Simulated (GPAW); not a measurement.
# Angle-resolved view of the (001) face of hcp Tl (6-atom slab), part 4 of 4

How far below the vacuum do the levels of the (001) face of hcp Tl (6-atom slab) lie, and where along the normal do they sit? Spin–orbit coupling is left out of the bands unless a step names it.

GPAW 26.7.0; DFT, PBEsol, PAW datasets of GPAW, plane waves, scalar-relativistic.

So far: Starting point; The crystal that the slab is cut from; Relaxing the atoms; Bands by layer.

### 4. Bands by layer (continued)

Peaks of A(k,E) at the labelled points: for each region the eleven nearest the zero at most, each over 6 % of that point's highest, and the highest may be left out; weight and spread sum the levels within three half widths or 0.3 eV, so near peaks share levels. Peaks of the spectral function, the first 40 of 78 rows:

| point | weight on | E (eV) | A (1/eV) | weight near the peak | rms spread of levels (eV) |
| --- | --- | --- | --- | --- | --- |
| K | total | -4.26 | 13.94 | 6 | 0.179 |
| K | total | -4.04 | 13.51 | 4 | 0.112 |
| K | total | -1.24 | 6.387 | 1 | 0 |
| K | total | -0.82 | 8.03 | 3 | 0.064 |
| K | total | -0.68 | 13.63 | 3 | 0.064 |
| K | total | -0.16 | 6.894 | 3 | 0.129 |
| K | total | 0.12 | 13.11 | 3 | 0.129 |
| K | total | 0.64 | 6.651 | 1 | 0 |
| K | total | 1.2 | 12.97 | 2 | 0 |
| K | total | 1.56 | 6.642 | 1 | 0 |
| K | total | 2.4 | 6.208 | 1 | 0 |
| K | top | -4.26 | 2.568 | 1.004 | 0.153 |
| K | top | -4.04 | 3.346 | 0.88 | 0.111 |
| K | top | -1.22 | 0.373 | 0.054 | 0 |
| K | top | -0.82 | 1.274 | 0.411 | 0.067 |
| K | top | -0.68 | 1.707 | 0.411 | 0.067 |
| K | top | -0.16 | 1.759 | 0.71 | 0.132 |
| K | top | 0.12 | 2.943 | 0.71 | 0.132 |
| K | top | 0.64 | 1.759 | 0.268 | 0 |
| K | top | 1.2 | 2.397 | 0.369 | 0 |
| K | top | 1.56 | 1.275 | 0.192 | 0 |
| K | top | 2.4 | 0.504 | 0.08 | 0 |
| K | middle | -4.48 | 3.147 | 0.553 | 0.069 |
| K | middle | -4.26 | 0.679 | 0.899 | 0.208 |
| K | middle | -4.04 | 2.261 | 0.411 | 0.082 |
| K | middle | -1.24 | 1.617 | 0.258 | 0 |
| K | middle | -0.68 | 2.73 | 0.453 | 0.035 |
| K | middle | -0.16 | 1.321 | 0.358 | 0.135 |
| K | middle | 0.12 | 1.075 | 0.358 | 0.135 |
| K | middle | 0.64 | 0.698 | 0.104 | 0 |
| K | middle | 1.2 | 2.136 | 0.331 | 0 |
| K | middle | 1.56 | 0.715 | 0.105 | 0 |
| K | middle | 2.4 | 1.262 | 0.204 | 0 |
| Γ | total | -6.84 | 6.293 | 1 | 0 |
| Γ | total | -5.62 | 6.292 | 1 | 0 |
| Γ | total | -2.38 | 6.29 | 1 | 0 |
| Γ | total | -0.96 | 6.346 | 1 | 0 |
| Γ | total | 0.88 | 6.214 | 1 | 0 |
| Γ | top | -6.84 | 1.294 | 0.206 | 0 |
| Γ | top | -5.62 | 0.717 | 0.114 | 0 |

The planar mean, electrostatic potential oscillates, so the rows of the table below give means over windows of 2.74 Å about each position, cut where the curve ends. Its maxima inside the range that stand out by 2 % of the span (Å: eV): 9.4: 1.44, 12.1: 1.40, 14.9: 1.53, 17.7: 1.40, 20.4: 1.44. Its minima: 8.0: -20.9, 10.8: -20.9, 13.6: -20.9, 16.3: -20.9, 19.0: -20.9, 21.8: -20.9.

From the Fermi level. The planar mean, electrostatic potential by z; means over each step:

z (Å), planar mean, electrostatic potential (eV) and a bar from the least value:
```
     1.37        3.8 ##############################
     4.11        3.8 ##############################
     6.85       -3.6 ##########
     9.59       -6.9 #
    12.33       -7.2 
    15.07       -7.0 #
    17.81       -7.2 
    20.55       -6.9 #
    23.29       -0.7 ##################
    26.03        3.8 ##############################
    28.77        3.8 ##############################
```

DOS against E, zero at the Fermi level; read off at these points:

E (eV), DOS (states/eV/cell) and a bar:
```
    -12.5        0.0 
    -12.0        1.3 
    -11.5       79.2 ##############################
    -11.0       48.0 ##################
    -10.5        0.0 
    -10.0        0.1 
     -9.5        0.8 
     -9.0        1.1 
     -8.5        1.0 
     -8.0        1.2 
     -7.5        1.1 
     -7.0        1.9 #
     -6.5        1.7 #
     -6.0        2.5 #
     -5.5        2.9 #
     -5.0        2.8 #
     -4.5        3.7 #
     -4.0        4.0 ##
     -3.5        0.1 
     -3.0        0.0 
     -2.5        0.1 
     -2.0        1.8 #
     -1.5        1.2 
     -1.0        3.4 #
     -0.5        4.5 ##
      0.0        3.1 #
      0.5        2.6 #
      1.0        2.8 #
      1.5        4.5 ##
      2.0        4.1 ##
      2.5        2.2 #
```

Electrostatic potential energy averaged over the atom's compensation charge by atom:

| atom | electrostatic potential energy averaged over the atom's compensation charge (eV) |
| --- | --- |
| Tl1 | -121 |
| Tl2 | -121 |
| Tl3 | -121 |
| Tl4 | -121 |
| Tl5 | -121 |
| Tl6 | -121 |

States with weight above 0.08 nearest the zero at K of the zone, within the window kept, -8.0 to 2.6 eV (levels that the program groups as degenerate share a row):

| E (eV) | weight, total | weight, top | weight, middle |
| --- | --- | --- | --- |
| -4.04 | 2.00 | 0.51 | 0.35 |
| -1.23 | 1.00 | 0.05 | 0.26 |
| -0.82 | 1.00 | 0.17 | 0.03 |
| -0.68 | 2.00 | 0.24 | 0.42 |
| -0.15 | 1.00 | 0.26 | 0.20 |
| 0.12 | 2.00 | 0.45 | 0.16 |
| 0.64 | 1.00 | 0.27 | 0.10 |
| 1.20 | 2.00 | 0.37 | 0.33 |
| 1.56 | 1.00 | 0.19 | 0.10 |
| 2.41 | 1.00 | 0.08 | 0.20 |

States with weight above 0.08 nearest the zero at Γ of the zone, within the window kept, -8.0 to 2.6 eV (levels that the program groups as degenerate share a row):

| E (eV) | weight, total | weight, top | weight, middle |
| --- | --- | --- | --- |
| -7.99 | 1.00 | 0.26 | 0.08 |
| -6.83 | 1.00 | 0.21 | 0.15 |
| -5.63 | 1.00 | 0.11 | 0.18 |
| -2.39 | 1.00 | 0.16 | 0.17 |
| -0.96 | 1.00 | 0.27 | 0.11 |
| 0.87 | 1.00 | 0.27 | 0.11 |

States with weight above 0.08 nearest the zero at M of the zone, within the window kept, -8.0 to 2.6 eV (levels that the program groups as degenerate share a row):

| E (eV) | weight, total | weight, top | weight, middle |
| --- | --- | --- | --- |
| -4.58 | 1.00 | 0.07 | 0.22 |
| -4.43 | 1.00 | 0.26 | 0.15 |
| -4.38 | 1.00 | 0.17 | 0.06 |
| -2.36 | 1.00 | 0.19 | 0.21 |
| -2.16 | 1.00 | 0.08 | 0.18 |
| -1.71 | 1.00 | 0.34 | 0.06 |
| -1.23 | 1.00 | 0.09 | 0.13 |
| -0.82 | 1.00 | 0.25 | 0.13 |
| 0.06 | 1.00 | 0.10 | 0.19 |
| 1.75 | 1.00 | 0.17 | 0.17 |

The largest force component on a free atom is 0.043 eV/Å, a little over the usual target of 0.03 eV/Å.

### 5. What came out

| Item | Value |
| --- | --- |
| work function | 3.76 eV |

What this shows: The Fermi level of the (001) face of hcp Tl (6-atom slab) lies 3.76 eV below the vacuum. No level with weight over 0.3 between −3.0 and 2.6 eV at the labelled points has over 36 % of its weight in the top region and under 6 % in the middle, the test used here for a surface state; levels near these limits can still be surface states of a thicker slab. Runs of this task that aren't shown: a run on the same cell and settings as one shown (GPAW). Small or evenly spaced maxima in the DOS and spectra can be ripples of the k-mesh or the slab's few quantum-well levels. Spin–orbit coupling is left out, which matters for the heavy atoms here. The slab's own atoms span 13.8 Å, so bulk bands appear as a few quantum-well levels, and states of the two faces can mix.

Run times and hardware (GPAW, PBEsol, Tl, cutoff 420 eV), all on 4 MPI ranks of Intel Xeon 6975P-C (Granite Rapids), shared host:

| run | atoms | k-mesh | dense mesh | wall time |
| --- | --- | --- | --- | --- |
| SCF and bands | 2 | 12×12×8 | 18×18×8 | 88 s |
| relaxation | 6 | 12×12×1 | – | 4.6 min |
| SCF and bands | 6 | 12×12×1 | – | 2.3 min |

[Logs are printed without paths, hosts, clocks, repeated set-up lines and the standing remarks that a program may print on its own settings, such as how far it seeks lower states.]

[Hosts, paths, dates, database ids (printed as entryN), source tags and the programs' standing remarks are cut or masked in the printed files.]

[Maps of the electrostatic potential energy from the unnamed code leave out the sawtooth potential of an applied field or a dipole correction, so their vacuum need not be flat; work functions include it.]
